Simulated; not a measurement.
# Bands by layer and vacuum level of monolayer T-MnI2, part 2 of 3

Aim: the bands that angle-resolved photoemission would see on monolayer T-MnI2, and the vacuum level. Spin–orbit coupling is left out of the bands unless a step names it.

DFT, PBEsol, plane-wave PAW, default files, scalar-relativistic.

So far, gap on the k-mesh (eV): step 3 (relaxing the atoms) 1.08.

### 4. Layer-resolved bands, DOS and potential

The main run: bands along the zone's path, the projected DOS and the planar potential.

Input file input.yaml:

```yaml
crystal:
  lattice:
    - [4.1600000001, 0.0, 0.0]
    - [-2.0800000001, 3.6026656799, 0.0]
    - [0.0, 0.0, 18.41]
  atoms:
    - { symbol: I, position: [0.3333333333, 0.6666666667, 0.5863359057] }
    - { symbol: Mn, position: [0.0, 0.0, 0.5], spin: 4.0 }
    - { symbol: I, position: [0.6666666667, 0.3333333333, 0.4136640943] }
magnetization:
  spin_polarized: true
kpoints:
  mp_grid: { grid: [6, 6, 1] }
scf:
  occupations: { method: fermi_dirac, width: 0.02 }
  n_extra_bands: 8
hamiltonian:
  xc: pbesol
  pseudopotentials: { kind: paw }
output:
  forces: true
  write_potential: true
  volumetric_format: []
  efg: { contact_densities: true }
  dos:
    projected: true
    de: 0.05
    e_range: [-30, 12]
    method: { smearing: { sigma: 0.12, scheme: gaussian } }
  eigenstates:
    kpoints:
      - [0.33333333, 0.33333333, 0.0]
      - [0.31666667, 0.31666667, 0.0]
      - [0.3, 0.3, 0.0]
      - [0.28333333, 0.28333333, 0.0]
      - [0.26666667, 0.26666667, 0.0]
      - [0.25, 0.25, 0.0]
      # [... 40 more points ...]
      - [0.36666667, 0.26666667, 0.0]
      - [0.35, 0.3, 0.0]
    e_range: [-8.0, 6.0]
    unfold:
      supercell_matrix: [[1, 0, 0], [0, 1, 0], [0, 0, 1]]
      layers:
        axis: 3
        edges: [0.196391, 0.435248, 0.467409, 0.532591, 0.564752, 0.803609]
```

Command:

```bash
dft run input.yaml --threads 4 --pin off --max-ram 12288MiB --backend cpu --events-out ev --progress --plain --runs-dir out
```

Numbers of over 12 decimals in the logs are rounded to 6 here.

The log of the run:

```text
[...]
I: output.efg is read without spin–orbit coupling, which moves field gradients at and beside such atoms by some per cent and up to a factor of two; PAW files take it under magnetization.noncollinear and magnetization.spin_orbit
[...]
Crystal: 3 atoms, lattice volume = 275.912 Å³
Basis set: ecut = 420 eV, 5311 PW (Γ), exchange–correlation on 60×60×250 points (8 copies of the dense FFT grid, shifted against one another)
Bands: 33, of which v1, the nominal top of the filled ones, is band 25 counted from 1 (24 counted from 0)
Symmetry: 12 space group operations
[...]
k-points: 7 of 36
[...]
Starting moments: Σ|m| = 4 μB on 1 of 3 sites
[...]
SCF iter  11: F=-18734.303242 eV  HF=-18734.303242 eV  |F-HF|=6.84e-10  |Δ(HF+E_count)|=   1.16e-9  Δρ=2.99e-7 (↑2.99e-7 ↓1.22e-7)  dr2=7.53e-10  dr2_m=3.01e-11  M=5.000 μB ∫|m|=5.001 μB  ethr=1.00e-12  ⟨swp⟩=6.6  Hψ=2416  notcnv=0
SCF 1 converged in 11 iterations: F = -18734.303242 eV  dr2 = 7.53e-10
[...]
SCF converged after 11 iterations
an eigenvalue changed by more than its tolerance at an iteration that met the thresholds in force, so the SCF went on 2 times, its first undamped step at iteration 10: the last check found none over its tolerance
Magnetization: 5.0000 μB (27.0000 up, 22.0000 down)
Absolute magnetization: 5.0006 μB (∫|ρ↑−ρ↓|, with the PAW one-centre terms)
[...]
Per-site moments (μB) at R_I (Å): [(0.103896, 1.188033), (4.429073, 1.188033), (0.103896, 1.188033)]
Free energy (F): -18734.303242 eV
[...]
Internal energy: -18734.303242 eV  (E = F + TS)
E sigma→0 (E₀):  -18734.303242 eV
Fermi energy:    -0.504194 eV
[...]
--- Forces (eV/Å), atoms counted from 1 ---
  atom   1  I     -0.00000000     0.00000000     0.04017420
  atom   2  Mn     0.00000000    -0.00000000     0.00000000
  atom   3  I      0.00000000    -0.00000000    -0.04017420
  max |Σ_I F_I| component: 3.47e-18 eV/Å
--- PAW observables at the nuclei: V_zz in 10²¹ V/m², potentials from the cell's mean, atoms counted from 1 ---
  atom   1  I  V_zz =    -9.038471   η = 0.0000   by run symmetry: allowed
            electrostatic potential = -8878.989773 V   contact ρ = 1601681.786474 e/Å³   contact ρ_s (e/Å³): all electrons +3.454011, valence +3.450051
  atom   2  Mn V_zz =    +0.261808   η = 0.0000   by run symmetry: allowed
[...]
atom   3  I  V_zz =    -9.038471   η = 0.0000   by run symmetry: allowed
[...]
--- Band table (eV; the first three rows and the last of 14) ---
  k-point 0 ↑: bands = [... 21 lower, -3.2748, -2.6151, -2.1367, -2.1367, -1.0403, -1.0403, 2.0727, 2.7381, ... 4 higher]
  k-point 1 ↑: bands = [... 21 lower, -3.4761, -2.6604, -2.4672, -2.3461, -1.7004, -1.1313, 2.7505, 3.4207, ... 4 higher]
  k-point 2 ↑: bands = [... 21 lower, -3.5535, -3.3291, -2.9098, -2.8888, -1.5926, -1.1962, 2.0934, 3.6428, ... 4 higher]
  k-point 6 ↓: bands = [... 21 lower, -3.0007, 0.4679, 0.6937, 0.6937, 1.2269, 1.2269, 3.6534, 5.2333, ... 4 higher]
```

Run time: 7.1 s. Hardware: 4 threads of Intel Xeon 6975P-C (Granite Rapids), shared host; peak memory 0.84 GiB.

This step gave:

* free energy: -18734.3032 eV
* zero of energy: valence-band maximum
* share of occupied states in no projected shell: 0.0093 of the occupied states in the window

A(k,E), total, spin up over k along the path and E. Zero: valence-band maximum.

Ten even steps from '0' (0.0 eV⁻¹) to '9' (5.0 eV⁻¹), each cell a mean:
```
652223333355656633331255567566
002233575465556553321100012000
000000004410000222223233210000
000012222122222221000000000000
333210000132223201320000002223
000000000000100000002232220000
000000000000000000000000000000
000000000000000000000000000000
000000000000000000000000000000
000000000000100000000000000000
123223344555556423345665554321
442323222113332233221000001343
000123358886558886520000000000
666656651123332112476665565566
565643457777777766777989976665
766778764333333346556555568667
555444454332223344343333333565
333332222232222322232100001233
000000000000000000000123322000
000000000000000000000000000000
000000000000000000000000000000
000000000000000000000000000000
```
Columns: k along the path (Å⁻¹) from 0 to 2.38; rows upwards: E (eV) from -7.16 to 6.11.

A(k,E), total, spin dn over k along the path and E. Zero: valence-band maximum.

Ten even steps from '0' (0.0 eV⁻¹) to '9' (5.7 eV⁻¹), each cell a mean:
```
022234334320002345542210002210
000001466755555532222100121000
222222112231012343200022100222
000000000023433100022221221000
000000000000000000000000000000
000000000001110000000112210000
555655565554345544555533444555
678877877766666765665555567876
000000000112221111222233221000
000000000000000000000000000000
000000000000000000000000000000
000000000124442100000000000000
000122455554235655543100000000
454555435356655354345799976554
322233232210000221222200124223
443222320000000002221000000345
333332222222222222233222222333
000000000000000000000223222100
000000000000000000000000000000
000000000000000000000000000000
000000000000000000000000000000
000000000000000000000000000000
```
Columns: k along the path (Å⁻¹) from 0 to 2.38; rows upwards: E (eV) from -7.16 to 6.11.

A(k,E), top over k along the path and E. Zero: valence-band maximum.

Values in eV⁻¹, 12 rows by 16 columns, each cell a mean:
```
0.62 0.66 0.99 1.39 1.32 1.24 1.15 1.20 1.20 1.18 1.07 0.74 0.68 0.95 0.89 0.59
0.21 0.22 0.26 0.32 0.78 0.83 0.44 0.66 0.82 0.67 0.49 0.55 0.62 0.43 0.22 0.23
0.27 0.25 0.20 0.16 0.15 0.32 0.69 0.48 0.25 0.21 0.25 0.31 0.23 0.26 0.23 0.25
0.15 0.17 0.16 0.19 0.23 0.23 0.22 0.23 0.22 0.20 0.19 0.26 0.30 0.19 0.15 0.15
0.05 0.07 0.09 0.11 0.11 0.13 0.14 0.14 0.12 0.09 0.09 0.09 0.10 0.09 0.08 0.05
0.13 0.19 0.19 0.25 0.35 0.44 0.51 0.50 0.32 0.27 0.35 0.42 0.40 0.34 0.23 0.13
0.28 0.25 0.47 0.77 1.22 1.58 1.55 1.65 1.45 1.06 0.48 0.13 0.07 0.08 0.21 0.29
0.90 1.14 1.12 1.08 0.89 0.72 0.69 0.68 0.81 0.91 1.34 1.57 1.57 1.41 1.09 0.90
1.20 1.00 0.97 0.97 0.74 0.37 0.27 0.33 0.51 0.81 0.66 0.56 0.49 0.66 1.04 1.22
0.73 0.65 0.56 0.35 0.25 0.27 0.27 0.27 0.25 0.31 0.56 0.70 0.72 0.68 0.66 0.76
0.02 0.02 0.01 0.01 0.01 0.01 0.01 0.01 0.01 0.01 0.01 0.03 0.08 0.06 0.02 0.02
0.01 0.01 0.01 0.00 0.00 0.00 0.00 0.00 0.00 0.00 0.00 0.01 0.01 0.01 0.01 0.01
```
Columns: k along the path (Å⁻¹) from 0 to 2.38; rows upwards: E (eV) from -7.16 to 6.11.

A(k,E), middle over k along the path and E. Zero: valence-band maximum.

Ten even steps from '_' (0.0 eV⁻¹) to '@' (3.8 eV⁻¹), each cell a mean:
```
::::................::::::::::::....______..........::--::::
______......::--::::....____......__......__________________
______......____......________........______....________..__
__________......____..........__..______....____....________
........____________________________....____________........
______________________..::..____________..::------::..______
**++****++++++**++++++==--==++++==++++++++++==--====++++++**
%%%%@@@@%%@@@@%%####********######**######**######%%@@@@%%%%
__________________....::::::......::::::::::::::::::..______
____________________________________________________________
..............::::::::::::::::::......::::----::::::::......
::::..............____________..........____________....::::
______....::::--==--::......::--------::..__________________
%%######++++++==::::--==++==--::::----++++********##****##%%
======++======++**####%%##%%####****######%%######**++++++==
**++==++++++++++--::::::::::::::--==================++==++**
--------::----========------==--====----::............::----
____........................................________......__
______________________________________________....__________
____________________________________________________________
____________________________________________________________
____________________________________________________________
```
Columns: k along the path (Å⁻¹) from 0 to 2.38; rows upwards: E (eV) from -7.16 to 6.11.

Peaks of A(k,E) at the labelled points: for each region the eleven nearest the zero at most, each over 6 % of that point's highest, and the highest may be left out; weight and spread sum the levels within three half widths or 0.3 eV, so near peaks share levels. Peaks of the spectral function, the first 40 of 99 rows:

```
point  weight on  E (eV)  A (1/eV)  weight near the peak  rms spread of levels (eV)
    K      total    -3.5     13.16                     2                          0
    K      total   -3.12     13.45                     3                       0.08
    K      total   -2.96     7.991                     4                      0.165
    K      total   -2.72      7.25                     3                      0.191
    K      total    -2.5     6.991                     2                      0.118
    K      total    -2.1     14.29                     4                       0.07
    K      total   -1.96     14.35                     4                       0.07
    K      total   -0.58     12.79                     2                          0
    K      total    1.52     6.932                     3                      0.106
    K      total    1.74     13.14                     3                      0.106
    K      total    2.28      12.5                     2                          0
    K        top      -4     4.602                 0.728                      0.008
    K        top    -3.5     3.737                 0.575                          0
    K        top   -3.12     1.936                 0.627                      0.083
    K        top   -2.96     2.643                 1.001                      0.161
    K        top   -2.72     2.521                 0.757                      0.124
    K        top   -2.08     1.392                 0.713                      0.057
    K        top   -1.96     3.727                 0.713                      0.057
    K        top   -0.58     2.761                 0.432                          0
    K        top    1.74     0.345                 0.085                      0.111
    K        top    2.28     0.914                 0.146                          0
    K        top    3.66     1.695                 0.266                          0
    K     middle      -4     4.956                 0.782                      0.006
    K     middle    -3.5     2.555                  0.37                          0
    K     middle   -3.12     7.747                 1.266                       0.03
    K     middle    -2.5     5.185                 0.837                      0.048
    K     middle    -2.1     9.824                 1.933                      0.059
    K     middle   -1.96     4.044                 1.933                      0.059
    K     middle   -0.58     5.296                 0.828                          0
    K     middle    1.52     5.269                 2.462                      0.104
    K     middle    1.74     11.18                 2.462                      0.104
    K     middle    2.28     8.971                 1.434                          0
    K     middle    3.66      1.85                 0.287                          0
    Γ      total    -2.6     13.04                     2                          0
    Γ      total   -2.22      7.04                     3                      0.113
    Γ      total      -2     12.94                     3                      0.113
    Γ      total   -1.56     7.534                     2                      0.065
    Γ      total   -1.44     7.746                     2                      0.065
    Γ      total    -1.1     13.83                     4                      0.079
    Γ      total   -0.94     13.98                     4                      0.079
```

The DOS has structure finer than the step of the table below, so its rows give means over 0.5 eV, whole bins alone (the curve runs from -14.9 to 5.31 eV). Peaks (eV: height): total -12.19: 8.16, -3.49: 6.46, -2.29: 7.37, 1.71: 6.93; I 5p -3.99: 3.67, -3.49: 3.47, -2.69: 2.82, -2.19: 4.72; Mn 3d -3.49: 2.85, -2.49: 4.26, 1.71: 6.50, 2.31: 3.70; I 5s -12.19: 7.95; Mn 4s -4.19: 0.507, 3.41: 0.793, 3.81: 0.928, 4.41: 0.843.

* holds the states left over by the projection beside any projected weight of its own. Table of DOS by E, zero at the valence-band maximum; means over each step; values in states/eV/cell:

```csv
E (eV),total,I 5p,Mn 3d,I 5s,Mn 4s,Mn 4p*
-14.0,0,0,0,0,0,0
-13.5,0.00584,4.3e-5,0,0.00466,0.00112,0
-13.0,0.814,0.00867,5.1e-4,0.681,0.123,1.7e-4
-12.5,4.00,0.0332,0.0304,3.78,0.145,0.00169
-12.0,3.18,0.0107,0.0479,3.10,0.0180,0.00109
-11.5,4.4e-4,0,7.7e-6,4.3e-4,2.0e-6,0
-11.0,0,0,0,0,0,0
-10.5,0,0,0,0,0,0
-10.0,0,0,0,0,0,0
-9.5,0,0,0,0,0,0
-9.0,0,0,0,0,0,0
-8.5,0,0,0,0,0,0
-8.0,0,0,0,0,0,0
-7.5,0,0,0,0,0,0
-7.0,0,0,0,0,0,0
-6.5,0,0,0,0,0,0
-6.0,0,0,0,0,0,0
-5.5,9.0e-4,5.9e-4,9.4e-5,0,2.0e-4,5.0e-6
-5.0,0.374,0.245,0.0367,0.00481,0.0854,0.00227
-4.5,1.62,1.09,0.148,0.0469,0.323,0.0113
-4.0,3.67,2.70,0.559,0.0703,0.300,0.0484
-3.5,4.99,2.89,1.92,0.0376,0.0801,0.0600
-3.0,3.19,1.70,1.38,0.0178,0.0324,0.0478
-2.5,6.17,2.77,3.24,0.0204,0.0690,0.0725
-2.0,6.15,4.23,1.80,0.0146,0.0199,0.0825
-1.5,3.14,2.71,0.382,0.00393,0.00310,0.0428
-1.0,0.855,0.754,0.0867,0.00128,2.6e-4,0.0127
-0.5,2.86,1.86,0.953,0.0169,0.00227,0.0228
0.0,0.971,0.689,0.277,0.00106,1.2e-4,0.00302
0.5,0.00139,8.6e-4,5.0e-4,0,6.7e-6,1.9e-5
1.0,0.661,0.00954,0.583,0.00228,0.0170,0.0492
1.5,3.99,0.113,3.69,0.00311,0.0372,0.146
2.0,2.76,0.268,2.38,0.00982,0.0122,0.0820
2.5,2.67,0.492,2.04,0.0204,0.0510,0.0704
3.0,0.471,0.108,0.00767,0.0131,0.216,0.126
3.5,1.01,0.267,0.00720,0.0201,0.514,0.197
4.0,1.11,0.221,0.0224,0.0346,0.457,0.379
4.5,1.84,0.222,0.0250,0.0316,0.553,1.01
5.0,1.98,0.121,0.0171,0.0169,0.253,1.57
```

This run's widths, added to any smearing of the DOS itself: Gaussian 0.3 eV, Lorentzian 0.05 eV plus 0.03 an eV of depth. Intensity against binding energy, zero at the valence-band maximum; values in % of the maximum within 13 eV:

```csv
binding energy (eV),21.2 eV,100 eV,1486.7 eV,5414.7 eV,9251.7 eV
-1,0.557,0.370,0.613,0.458,0.364
0,17.1,10.2,17.8,13.1,10.1
1,17.0,5.68,18.8,15.0,11.7
2,94.7,60.9,97.6,70.6,54.6
3,51.1,47.0,49.5,32.4,24.9
4,53.1,22.8,60.8,47.6,37.4
5,6.89,2.65,8.52,6.81,5.39
6,0.782,0.461,1.03,0.836,0.695
7,0.370,0.249,0.628,0.556,0.491
8,0.223,0.173,0.584,0.570,0.531
9,0.150,0.149,0.745,0.786,0.760
10,0.109,0.178,1.32,1.46,1.45
11,0.0825,0.401,3.97,4.50,4.49
12,-,5.44,59.4,68.0,68.0
13,-,2.01,24.1,27.4,27.2
14,-,0.254,2.69,3.05,3.04
```

Maxima picked by a test of local sharpness, so broad peaks and shoulders can be missing; peaks within 0.45 eV of a curve's cut are left out. Valence peaks, by row:

| photon energy (eV) | binding energy (eV) | height (% of the maximum within 13 eV) | main shell | its share (%) |
| --- | --- | --- | --- | --- |
| 21.2 | 3.464 | 74.21 | I 5p | 64.34 |
| 21.2 | 2.214 | 100 | I 5p | 66.05 |
| 21.2 | 0.5139 | 47.83 | I 5p | 71.31 |
| 100 | 12.26 | 7.822 | I 5s | 82.13 |
| 100 | 3.364 | 65.09 | Mn 3d | 94.71 |
| 100 | 2.414 | 100 | Mn 3d | 96.1 |
| 100 | 0.5139 | 32.92 | Mn 3d | 92.18 |
| 1487 | 12.26 | 87.37 | I 5s | 98.44 |
| 1487 | 3.464 | 73.83 | I 5p | 75.43 |
| 1487 | 2.164 | 100 | I 5p | 79.62 |
| 1487 | 0.5139 | 48.91 | I 5p | 81.32 |
| 5415 | 12.26 | 100 | I 5s | 99.16 |
| 5415 | 3.564 | 51.11 | I 5p | 94.01 |
| 5415 | 2.064 | 71.16 | I 5p | 97.11 |
| 5415 | 0.5139 | 34.94 | I 5p | 96.38 |
| 9252 | 12.26 | 100 | I 5s | 99.34 |
| 9252 | 3.564 | 39.66 | I 5p | 94.56 |
| 9252 | 2.064 | 55.01 | I 5p | 98.05 |
| 9252 | 0.5139 | 27.07 | I 5p | 97.11 |

From the valence-band maximum. Table of planar mean, electrostatic potential by z:

z (Å), planar mean, electrostatic potential (eV) and a bar from the least value:
```
      0.0       5.46 ##############################
      0.5       5.46 ##############################
      1.0       5.46 ##############################
      1.5       5.46 ##############################
      2.0       5.46 ##############################
      2.5       5.46 ##############################
      3.0       5.46 ##############################
      3.5       5.46 ##############################
      4.0       5.46 ##############################
      4.5       5.46 ##############################
      5.0       5.44 ##############################
      5.5       5.36 ##############################
      6.0       5.01 #############################
      6.5       3.45 ########################
      7.0      -0.50 #############
      7.5      -0.96 ############
      8.0      -2.18 ########
      8.5      -2.91 ######
      9.0      -5.10 
      9.5      -4.70 #
     10.0      -2.77 #######
     10.5      -1.87 #########
     11.0      -1.03 ############
     11.5       0.02 ###############
     12.0       3.91 ##########################
     12.5       5.12 #############################
     13.0       5.39 ##############################
     13.5       5.45 ##############################
     14.0       5.46 ##############################
     14.5       5.46 ##############################
     15.0       5.46 ##############################
     15.5       5.46 ##############################
     16.0       5.46 ##############################
     16.5       5.46 ##############################
     17.0       5.46 ##############################
     17.5       5.46 ##############################
     18.0       5.46 ##############################
```

[end of part 2 of 3]

[Logs are printed without paths, hosts, clocks, repeated set-up lines and the standing remarks that a program may print on its own settings, such as how far it seeks lower states.]

[Hosts, paths, dates, database ids (printed as entryN), source tags and the programs' standing remarks are cut or masked in the printed files.]

[Maps of the electrostatic potential energy from the program leave out the sawtooth potential of an applied field or a dipole correction, so their vacuum need not be flat; work functions include it.]
